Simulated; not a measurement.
# Al2O3 (R-3c): Br_O, q = +1

One charge state (+1) of a substitutional impurity in Al2O3 (R-3c), run in a cell of 80 host atoms with 1 O taken out and 1 Br put in.

Program: an electronic-structure code. Level of theory: plane-wave PAW DFT, PBEsol; relaxation and single points of a defect supercell at fixed charge in a uniform background. Results are calculated unless marked as measured.

### Step 1. The starting structure

The cell holds 80 atoms: 32 Al, 47 O and 1 Br. Cell: a = 10.278 Å, b = 10.278 Å, c = 10.278 Å, α = 55.3°, β = 55.3°, γ = 55.3°. It derives from Al2O3 (space group R-3c). Nearest the centre at fractional (0.625, 0.278, 0.472): Br49 at 0.00 Å, Al2 at 1.86 Å, Al41 at 1.86 Å, Al53 at 1.97 Å, Al54 at 1.97 Å, O16 at 2.53 Å, O80 at 2.53 Å, O58 at 2.62 Å. The cell carries charge +1.

Screening for the image-charge correction: ε∞ = (3.29, 3.29, 3.26), ε0 = (9.66, 9.66, 11.75), from a response run on this crystal (DFPT, PBEsol) at that run's own cell.

The cell's shortest repeat is 9.5 Å.

### Step 2. Relaxation, PBEsol

Each atom starts 0.05 Å or so off its site in a random direction: a symmetric start keeps its symmetry, and would miss off-centre moves and Jahn–Teller distortions. Forces are taken at one point at (¼, ¼, ¼). The cell holds 1 electron fewer than the neutral one, with a uniform background that keeps it neutral on the whole.

qp1.relax/input.yaml

```yaml
crystal:
  lattice:
    - [4.77330533, 2.75586912, 8.67524507]
    - [-4.77330533, 2.75586912, 8.67524507]
    - [0.0, -5.51173823, 8.67524507]
  atoms:
    - { symbol: Al, position: [0.3239766, 0.3239766, 0.3239766] }
    - { symbol: Al, position: [0.4260234, 0.4260234, 0.4260234] }
    - { symbol: Al, position: [0.0739766, 0.0739766, 0.0739766] }
    - { symbol: Al, position: [0.1760234, 0.1760234, 0.1760234] }
    - { symbol: O, position: [0.22208415, 0.02791585, 0.375] }
    - { symbol: O, position: [0.47208415, 0.125, 0.27791585] }
    - { symbol: O, position: [0.02791585, 0.375, 0.22208415] }
    - { symbol: O, position: [0.375, 0.22208415, 0.02791585] }
    - { symbol: O, position: [0.125, 0.27791585, 0.47208415] }
    - { symbol: O, position: [0.27791585, 0.47208415, 0.125] }
    - { symbol: Al, position: [0.3239766, 0.3239766, 0.8239766] }
    - { symbol: Al, position: [0.4260234, 0.4260234, 0.9260234] }
    - { symbol: Al, position: [0.0739766, 0.0739766, 0.5739766] }
    - { symbol: Al, position: [0.1760234, 0.1760234, 0.6760234] }
    - { symbol: O, position: [0.22208415, 0.02791585, 0.875] }
    - { symbol: O, position: [0.47208415, 0.125, 0.77791585] }
    - { symbol: O, position: [0.02791585, 0.375, 0.72208415] }
    - { symbol: O, position: [0.375, 0.22208415, 0.52791585] }
    - { symbol: O, position: [0.125, 0.27791585, 0.97208415] }
    - { symbol: O, position: [0.27791585, 0.47208415, 0.625] }
    - { symbol: Al, position: [0.3239766, 0.8239766, 0.3239766] }
    - { symbol: Al, position: [0.4260234, 0.9260234, 0.4260234] }
    - { symbol: Al, position: [0.0739766, 0.5739766, 0.0739766] }
    - { symbol: Al, position: [0.1760234, 0.6760234, 0.1760234] }
    - { symbol: O, position: [0.22208415, 0.52791585, 0.375] }
    - { symbol: O, position: [0.47208415, 0.625, 0.27791585] }
    - { symbol: O, position: [0.02791585, 0.875, 0.22208415] }
    - { symbol: O, position: [0.375, 0.72208415, 0.02791585] }
    - { symbol: O, position: [0.125, 0.77791585, 0.47208415] }
    - { symbol: O, position: [0.27791585, 0.97208415, 0.125] }
    - { symbol: Al, position: [0.3239766, 0.8239766, 0.8239766] }
    - { symbol: Al, position: [0.4260234, 0.9260234, 0.9260234] }
    - { symbol: Al, position: [0.0739766, 0.5739766, 0.5739766] }
    - { symbol: Al, position: [0.1760234, 0.6760234, 0.6760234] }
    - { symbol: O, position: [0.22208415, 0.52791585, 0.875] }
    - { symbol: O, position: [0.47208415, 0.625, 0.77791585] }
    - { symbol: O, position: [0.02791585, 0.875, 0.72208415] }
    - { symbol: O, position: [0.375, 0.72208415, 0.52791585] }
    - { symbol: O, position: [0.125, 0.77791585, 0.97208415] }
    - { symbol: O, position: [0.27791585, 0.97208415, 0.625] }
    - { symbol: Al, position: [0.8239766, 0.3239766, 0.3239766] }
    - { symbol: Al, position: [0.9260234, 0.4260234, 0.4260234] }
    - { symbol: Al, position: [0.5739766, 0.0739766, 0.0739766] }
    - { symbol: Al, position: [0.6760234, 0.1760234, 0.1760234] }
    - { symbol: O, position: [0.72208415, 0.02791585, 0.375] }
    - { symbol: O, position: [0.97208415, 0.125, 0.27791585] }
    - { symbol: O, position: [0.52791585, 0.375, 0.22208415] }
    - { symbol: O, position: [0.875, 0.22208415, 0.02791585] }
    - { symbol: Br, position: [0.625, 0.27791585, 0.47208415] }
    - { symbol: O, position: [0.77791585, 0.47208415, 0.125] }
    - { symbol: Al, position: [0.8239766, 0.3239766, 0.8239766] }
    - { symbol: Al, position: [0.9260234, 0.4260234, 0.9260234] }
    - { symbol: Al, position: [0.5739766, 0.0739766, 0.5739766] }
    - { symbol: Al, position: [0.6760234, 0.1760234, 0.6760234] }
    - { symbol: O, position: [0.72208415, 0.02791585, 0.875] }
    - { symbol: O, position: [0.97208415, 0.125, 0.77791585] }
    - { symbol: O, position: [0.52791585, 0.375, 0.72208415] }
    - { symbol: O, position: [0.875, 0.22208415, 0.52791585] }
    - { symbol: O, position: [0.625, 0.27791585, 0.97208415] }
    - { symbol: O, position: [0.77791585, 0.47208415, 0.625] }
    - { symbol: Al, position: [0.8239766, 0.8239766, 0.3239766] }
    - { symbol: Al, position: [0.9260234, 0.9260234, 0.4260234] }
    - { symbol: Al, position: [0.5739766, 0.5739766, 0.0739766] }
    - { symbol: Al, position: [0.6760234, 0.6760234, 0.1760234] }
    - { symbol: O, position: [0.72208415, 0.52791585, 0.375] }
    - { symbol: O, position: [0.97208415, 0.625, 0.27791585] }
    - { symbol: O, position: [0.52791585, 0.875, 0.22208415] }
    - { symbol: O, position: [0.875, 0.72208415, 0.02791585] }
    - { symbol: O, position: [0.625, 0.77791585, 0.47208415] }
    - { symbol: O, position: [0.77791585, 0.97208415, 0.125] }
    - { symbol: Al, position: [0.8239766, 0.8239766, 0.8239766] }
    - { symbol: Al, position: [0.9260234, 0.9260234, 0.9260234] }
    - { symbol: Al, position: [0.5739766, 0.5739766, 0.5739766] }
    - { symbol: Al, position: [0.6760234, 0.6760234, 0.6760234] }
    - { symbol: O, position: [0.72208415, 0.52791585, 0.875] }
    - { symbol: O, position: [0.97208415, 0.625, 0.77791585] }
    - { symbol: O, position: [0.52791585, 0.875, 0.72208415] }
    - { symbol: O, position: [0.875, 0.72208415, 0.52791585] }
    - { symbol: O, position: [0.625, 0.77791585, 0.97208415] }
    - { symbol: O, position: [0.77791585, 0.97208415, 0.625] }
  host:
    repeats: [2, 2, 2]
    atoms:
      - { symbol: Al, position: [0.6479532, 0.6479532, 0.6479532] }
      - { symbol: Al, position: [0.8520468, 0.8520468, 0.8520468] }
      # ... 8 more atoms of the perfect host
total_charge: 1
basis:
  ecutwfc: 420
  xc_grid: 2
hamiltonian:
  xc: pbesol
  pseudopotentials: { kind: paw, paw: { folder: soft_1 }, xc_functional: pbe }
kpoints:
  mp_grid: { grid: [1, 1, 1], shift: [0.25, 0.25, 0.25] }
scf:
  occupations: { method: fixed }
  max_iter: 60
output:
  forces: true
  charged_corrections:
    epsilon: [3.29, 3.29, 3.26]
    static_epsilon: [9.66, 9.66, 11.75]
    defect_position: [0.625, 0.277916, 0.472084]
relax:
  f_tol: 0.02
  max_steps: 80
  random_displacement: { amplitude: 0.05, seed: 6537 }
checkpoint:
  write: "../qp1.relax.run"
  compress: false
  write_wavefunctions: true
  write_every: 100000
```

The run is started by

```console
$ dft run input.yaml --threads 4 --pin off --max-ram 7536MiB --backend cpu --events-out ev --progress --plain --runs-dir out
```

Numbers of over 12 decimals in the logs are rounded to 6 here.

The program printed:

```text
[... repeated set-up lines and file paths are left out, and long positions are rounded to six places ...]
Engine: dft, x86_64-unknown-linux-gnu
Pseudopotentials: kind: paw
Pseudopotential: Al, paw, valence charge 3, recommended cutoff 420 eV (normal), soft_1/Al.paw
Pseudopotential: O, paw, valence charge 6, recommended cutoff 420 eV (normal), soft_1/O.paw
Pseudopotential: Br, paw, valence charge 7, recommended cutoff 420 eV (normal), soft_1/Br.paw
Functional definition: PBEsol
  exchange = pbesol_x
  correlation = pbesol_c
Crystal: 80 atoms, lattice volume = 684.717 Å³
Basis set: ecut = 420 eV, 13355 PW (Γ), exchange–correlation on 144×144×144 points (8 copies of the dense FFT grid, shifted against one another)
Bands: 272, of which v1, the nominal top of the filled ones, is band 192 counted from 1 (191 counted from 0)
Symmetry: 1 space group operations
k-points: 1
Non-local potential: Al, projectors of the file, l = 0: 2, l = 1: 2, l = 2: 1
Non-local potential: O, projectors of the file, l = 0: 2, l = 1: 2, l = 2: 1
Non-local potential: Br, projectors of the file, l = 0: 2, l = 1: 2, l = 2: 2
PAW form: soft (Blöchl's): semilocal exchange-correlation on the pseudo side does not see the compensation charge
PAW frozen core: Al, regenerated for the run's functional, and the local potential with it (the file was generated under x = pbe(κ = 0.804, μ = 0.219515), c = pbe(β = 0.066725))
PAW frozen core: O, regenerated for the run's functional, and the local potential with it (the file was generated under x = pbe(κ = 0.804, μ = 0.219515), c = pbe(β = 0.066725))
PAW frozen core: Br, regenerated for the run's functional, and the local potential with it (the file was generated under x = pbe(κ = 0.804, μ = 0.219515), c = pbe(β = 0.066725))
PAW one-centre angular grid: Al, 110 points (default); XC on 64 Gauss nodes
PAW one-centre angular grid: O, 110 points (default); XC on 64 Gauss nodes
PAW one-centre angular grid: Br, 110 points (default); XC on 64 Gauss nodes
Initial density: superposition of atomic densities (chi_scale 0.1, normalization cell, long waves kept (reshape's long-wave potential 0.11 eV rms))
Initial wavefunctions: pseudopotential atomic-orbital guess
Functional: x = pbesol(κ = 0.804, μ = 0.123457), c = pbesol(β = 0.046)
SCF iter   1: F=—  HF=-46029.917049 eV  |F-HF|=—  |Δ(HF+E_count)|=         —  Δρ=1.23e-1  dr2=9.84e1  ethr=3.10e-3  ⟨swp⟩=6.0  Hψ=845  notcnv=0  defer=75
preconditioner: auto → Resta (q_TF=auto, 2.478 Å⁻¹)  ε∞=3.3  [insulator: Δε(μ)=7.276 eV  Ē_g=18.311 eV  n_scr=174 (ndim 8)  ℏωp=27.8 eV  f_vac=0.000  ε∞_Penn≈3.3]
SCF iter   2: F=—  HF=-46002.934523 eV  |F-HF|=—  |Δ(HF+E_count)|=    2.70e1  Δρ=4.24e-2  dr2=6.32e0  ethr=3.10e-3  ⟨swp⟩=3.0  Hψ=484  notcnv=0  defer=74
SCF iter   3: F=—  HF=-46001.499711 eV  |F-HF|=—  |Δ(HF+E_count)|=    1.43e0  Δρ=2.12e-2  dr2=1.68e0  ethr=1.65e-3  ⟨swp⟩=2.0  Hψ=282  notcnv=0  defer=78
SCF iter   4: F=—  HF=-46001.193388 eV  |F-HF|=—  |Δ(HF+E_count)|=   3.06e-1  Δρ=2.09e-3  dr2=2.10e-2  ethr=4.38e-4  ⟨swp⟩=3.0  Hψ=379  notcnv=0  defer=78
SCF iter   5: F=—  HF=-46001.195473 eV  |F-HF|=—  |Δ(HF+E_count)|=   2.09e-3  Δρ=1.02e-3  dr2=4.98e-3  ethr=5.46e-6  ⟨swp⟩=2.0  Hψ=391  notcnv=0  defer=78
SCF iter   6: F=—  HF=-46001.196172 eV  |F-HF|=—  |Δ(HF+E_count)|=   6.99e-4  Δρ=2.43e-4  dr2=3.77e-4  ethr=1.30e-6  ⟨swp⟩=2.0  Hψ=440  notcnv=0  defer=78
SCF iter   7: F=—  HF=-46001.196258 eV  |F-HF|=—  |Δ(HF+E_count)|=   8.59e-5  Δρ=8.46e-5  dr2=4.20e-5  ethr=9.81e-8  ⟨swp⟩=2.0  Hψ=385  notcnv=0  defer=78
SCF iter   8: F=-46001.196257 eV  HF=-46001.196262 eV  |F-HF|=4.66e-6  |Δ(HF+E_count)|=   3.94e-6  Δρ=4.00e-5  dr2=9.27e-6  ethr=2.60e-9  ⟨swp⟩=4.0  Hψ=799  notcnv=0
SCF 1 converged in 8 iterations: F = -46001.196257 eV  dr2 = 9.27e-6
  greatest PAW one-centre occupation: 0.961 electrons in one spin orbital (limit 2), on the Br atom at site 48 (counted from 0), in its partial waves of l = 0
relax step   1: F+E_penalty+E_count = -46001.19625740 eV  Δ(F+E_penalty+E_count) = +0.000e0 eV  max|allowed force component| = 1.558e1 eV/Å  Δτ_max = 0.0000 Å  (8 SCF iters, dr2 threshold 1.00e-5 eV, accepted)
[... the SCF cycles and remarks between the steps are left out from here to the last step ...]
relax step   2: F+E_penalty+E_count = -46008.24779075 eV  Δ(F+E_penalty+E_count) = -7.052e0 eV  max|allowed force component| = 5.426e0 eV/Å  Δτ_max = 0.1948 Å  (6 SCF iters, dr2 threshold 1.00e-4 eV, accepted)
relax step   3: F+E_penalty+E_count = -46011.15668119 eV  Δ(F+E_penalty+E_count) = -2.909e0 eV  max|allowed force component| = 1.290e0 eV/Å  Δτ_max = 0.2000 Å  (6 SCF iters, dr2 threshold 1.00e-4 eV, accepted)
relax step   4: F+E_penalty+E_count = -46011.33436953 eV  Δ(F+E_penalty+E_count) = -1.777e-1 eV  max|allowed force component| = 2.702e-1 eV/Å  Δτ_max = 0.0588 Å  (5 SCF iters, dr2 threshold 1.00e-4 eV, accepted)
relax step   5: F+E_penalty+E_count = -46011.34269615 eV  Δ(F+E_penalty+E_count) = -8.327e-3 eV  max|allowed force component| = 1.941e-2 eV/Å  Δτ_max = 0.0115 Å  (5 SCF iters, dr2 threshold 4.56e-6 eV, accepted)
iter 1 solved again at ethr=9.48e-11 eV; its pass at ethr=3.10e-3 eV (dr2=3.64e-7 eV) is discarded
SCF iter   1: F=—  HF=-46011.342691 eV  |F-HF|=—  |Δ(HF+E_count)|=         —  Δρ=7.84e-6  dr2=3.65e-7  ethr=9.48e-11  ⟨swp⟩=1.0  Hψ=618  notcnv=0  defer=77
SCF iter   2: F=-46011.342696 eV  HF=-46011.342696 eV  |F-HF|=2.27e-8  |Δ(HF+E_count)|=   4.93e-6  Δρ=3.57e-6  dr2=9.93e-8  ethr=2.60e-11  ⟨swp⟩=2.0  Hψ=810  notcnv=0
SCF 6 converged in 2 iterations: F = -46011.342696 eV  dr2 = 9.93e-8
relax step   6: F+E_penalty+E_count = -46011.34269624 eV  Δ(F+E_penalty+E_count) = -8.990e-8 eV  max|allowed force component| = 1.944e-2 eV/Å  Δτ_max = 0.0000 Å  (2 SCF iters, accepted)
NSCF: frozen V_eff on 1 k-points
the band table was solved once a step of the walk had ended and its energy, with any forces and stress, was formed, with the checks that follow a solve (1429 applications of the Hamiltonian). They found nothing against the state; [...]
SCF converged after 2 iterations
Free energy (F): -46011.342696 eV
Harris-Foulkes:  -46011.342696 eV  (|F-HF|=2.27e-8)
Internal energy: -46011.342696 eV  (E = F + TS)
E sigma→0 (E₀):  -46011.342696 eV
Fermi energy:    7.991139 eV
--- Per-component energies (eV) ---
  E_band       = 542.963225
  E_kinetic    = 9067.526689
  E_local      = -15427.390629  (includes V_loc(G=0)·N_el)
  E_nonlocal   = 2830.958580
  E_hartree    = 5846.828314
  E_xc         = -4804.424745
  E_vxc        = -5432.619538  (∫ρ·V_xc dr)
  E_paw        = -24292.496316  (= ΣΔE_a)
  E_vpaw       = -2189.206036  (= ΣTr[D̂ρ^β])
  E_aug_tail   = 0.037235  (compensation charges beyond the density's cutoff)
  E_ewald      = -19234.745078
  E_core_change = 2.363253  (= ΣΔE_core)
  E_smearing   = -0.000000  (= −TS)
  E_closure    = -0.000000  (closes the sum)
  E_deformation_potential = 18.818219  (in the stress; not in F)
  Σ components = -46011.342696   (vs F -46011.342696, Δ=0.00e0)
--- Forces (eV/Å), atoms counted from 1 ---
  atom   1  Al    -0.00126005    -0.00324302    -0.00804055
  atom   2  Al    -0.00652402    -0.00719228    -0.01553659
  [... 13 atoms left out ...]
  atom  16  O      0.00077985     0.00362565     0.00926302
  [... 1 atom left out ...]
  atom  18  O     -0.00141507     0.00011339     0.00071545
  [... 22 atoms left out ...]
  atom  41  Al     0.00950213     0.00769147     0.00416176
  [... 3 atoms left out ...]
  atom  45  O     -0.01242129    -0.00249183     0.00089991
  [... 3 atoms left out ...]
  atom  49  Br     0.00344792    -0.00492007     0.00201443
  [... 3 atoms left out ...]
  atom  53  Al     0.00209685    -0.00163496     0.00164616
  atom  54  Al    -0.00023561     0.00121841    -0.00620287
  [... 3 atoms left out ...]
  atom  58  O      0.00113691    -0.00282329    -0.00342236
  [... 21 atoms left out ...]
  atom  80  O     -0.00217837    -0.00302401     0.00146935
  max |Σ_I F_I| component: 1.92e-5 eV/Å
--- Charged-cell corrections in eV (Makov–Payne, q = +1.000 e, ε = [9.660, 9.660, 11.750]) ---
  F (periodic)     = -46011.342696  (uncorrected; the corrections below are reported, never added to it)
  E_corr1          = +0.228800  (monopole, q²α_M/2ε̄L, of the cell on which ε is isotropic)
  F Makov-Payne    = -46011.113897  (F + E_corr1; no measured alignment; for a localised charge, not one spread in a band: unchecked)
  no potential alignment in this run, which stands beside a crystal: run the host's input off dft write-host-input, and read the two finished runs by dft place-levels (neither reads a slab, a wire or a sheet, whose cell leaves a vacuum)
--- Band table (eV) ---
  k-point 0: bands = ["-11.3512", "-10.8364", "-10.4760", "-10.3909", [... 264 left out ...] "20.6764", "20.7227", "20.8019", "20.8043"]
--- Relaxed structure (6 steps of the walk, 6 accepted, 0 SCFs on fresh bases) ---
  F+E_penalty+E_count = -46011.34269624 eV   max|allowed force component| = 1.944e-2 eV/Å
  atoms:
    - { symbol: Al, position: [0.320572, 0.320616, 0.320944] }
    - { symbol: Al, position: [0.381449, 0.460232, 0.414746] }
    [... 13 atoms left out ...]
    - { symbol: O, position: [0.471405, 0.121716, 0.778903] }
    [... 1 atom left out ...]
    - { symbol: O, position: [0.367510, 0.224337, 0.527160] }
    [... 22 atoms left out ...]
    - { symbol: Al, position: [0.867029, 0.335539, 0.290241] }
    [... 3 atoms left out ...]
    - { symbol: O, position: [0.716977, 0.027142, 0.378571] }
    [... 3 atoms left out ...]
    - { symbol: Br, position: [0.624236, 0.297147, 0.453147] }
    [... 3 atoms left out ...]
    - { symbol: Al, position: [0.561121, 0.057728, 0.584984] }
    - { symbol: Al, position: [0.687336, 0.165351, 0.692582] }
    [... 3 atoms left out ...]
    - { symbol: O, position: [0.880996, 0.223201, 0.525950] }
    [... 21 atoms left out ...]
    - { symbol: O, position: [0.777071, 0.971431, 0.628587] }
```

The job ended after 52 s (4 threads of Intel Xeon Platinum 8259CL at 2.50GHz (Skylake/Cascade Lake), shared host; peak memory 1.5 GiB).

Relaxation path:

```tsv
step	energy less that of the first step (eV)	largest force component (eV/Å)
1	0.0000	15.5779
2	-7.0515	5.4259
3	-9.9604	1.2904
4	-10.1381	0.2702
5	-10.1464	0.0194
6	-10.1464	0.0194
```

The atoms that moved most (Å, from the sites as typed, ahead of the random displacement, the mean shift of all atoms taken out):

```tsv
atom	dx	dy	dz	length
Al2	-0.369	0.032	-0.184	0.414
Al41	0.157	0.335	0.185	0.413
Al53	0.023	-0.143	-0.153	0.211
Al54	0.112	-0.091	0.153	0.210
O25	-0.142	-0.060	-0.095	0.182
O7	0.123	0.094	0.095	0.182
Br49	-0.089	0.153	0.000	0.177
Al4	0.110	0.051	0.015	0.122
```

The largest force component ends at 0.0194 eV/Å, within the tolerance of 0.02 eV/Å. The energy fell by 10.15 eV, counted from the randomly displaced start.

Neighbours of Br49 at the end:

```tsv
atom	distance (Å)
Al41	2.192
Al2	2.192
Al53	2.310
Al54	2.310
O80	2.702
O16	2.702
O47	2.704
O65	2.705
O18	2.723
O58	2.724
```

(Part 1 of 2 ends here.)

[Logs are printed without paths, hosts, clocks, repeated set-up lines and the standing remarks that a program may print on its own settings, such as how far it seeks lower states.]

[Hosts, paths, dates, database ids (printed as entryN), source tags and the programs' standing remarks are cut or masked in the printed files.]

[A defect's name tells the site on which it was built; relaxed atoms can leave that site.]

[For some hosts the program warned that the k-mesh of the response run may be too coarse for force constants and the static dielectric constant; such warnings are not shown here.]
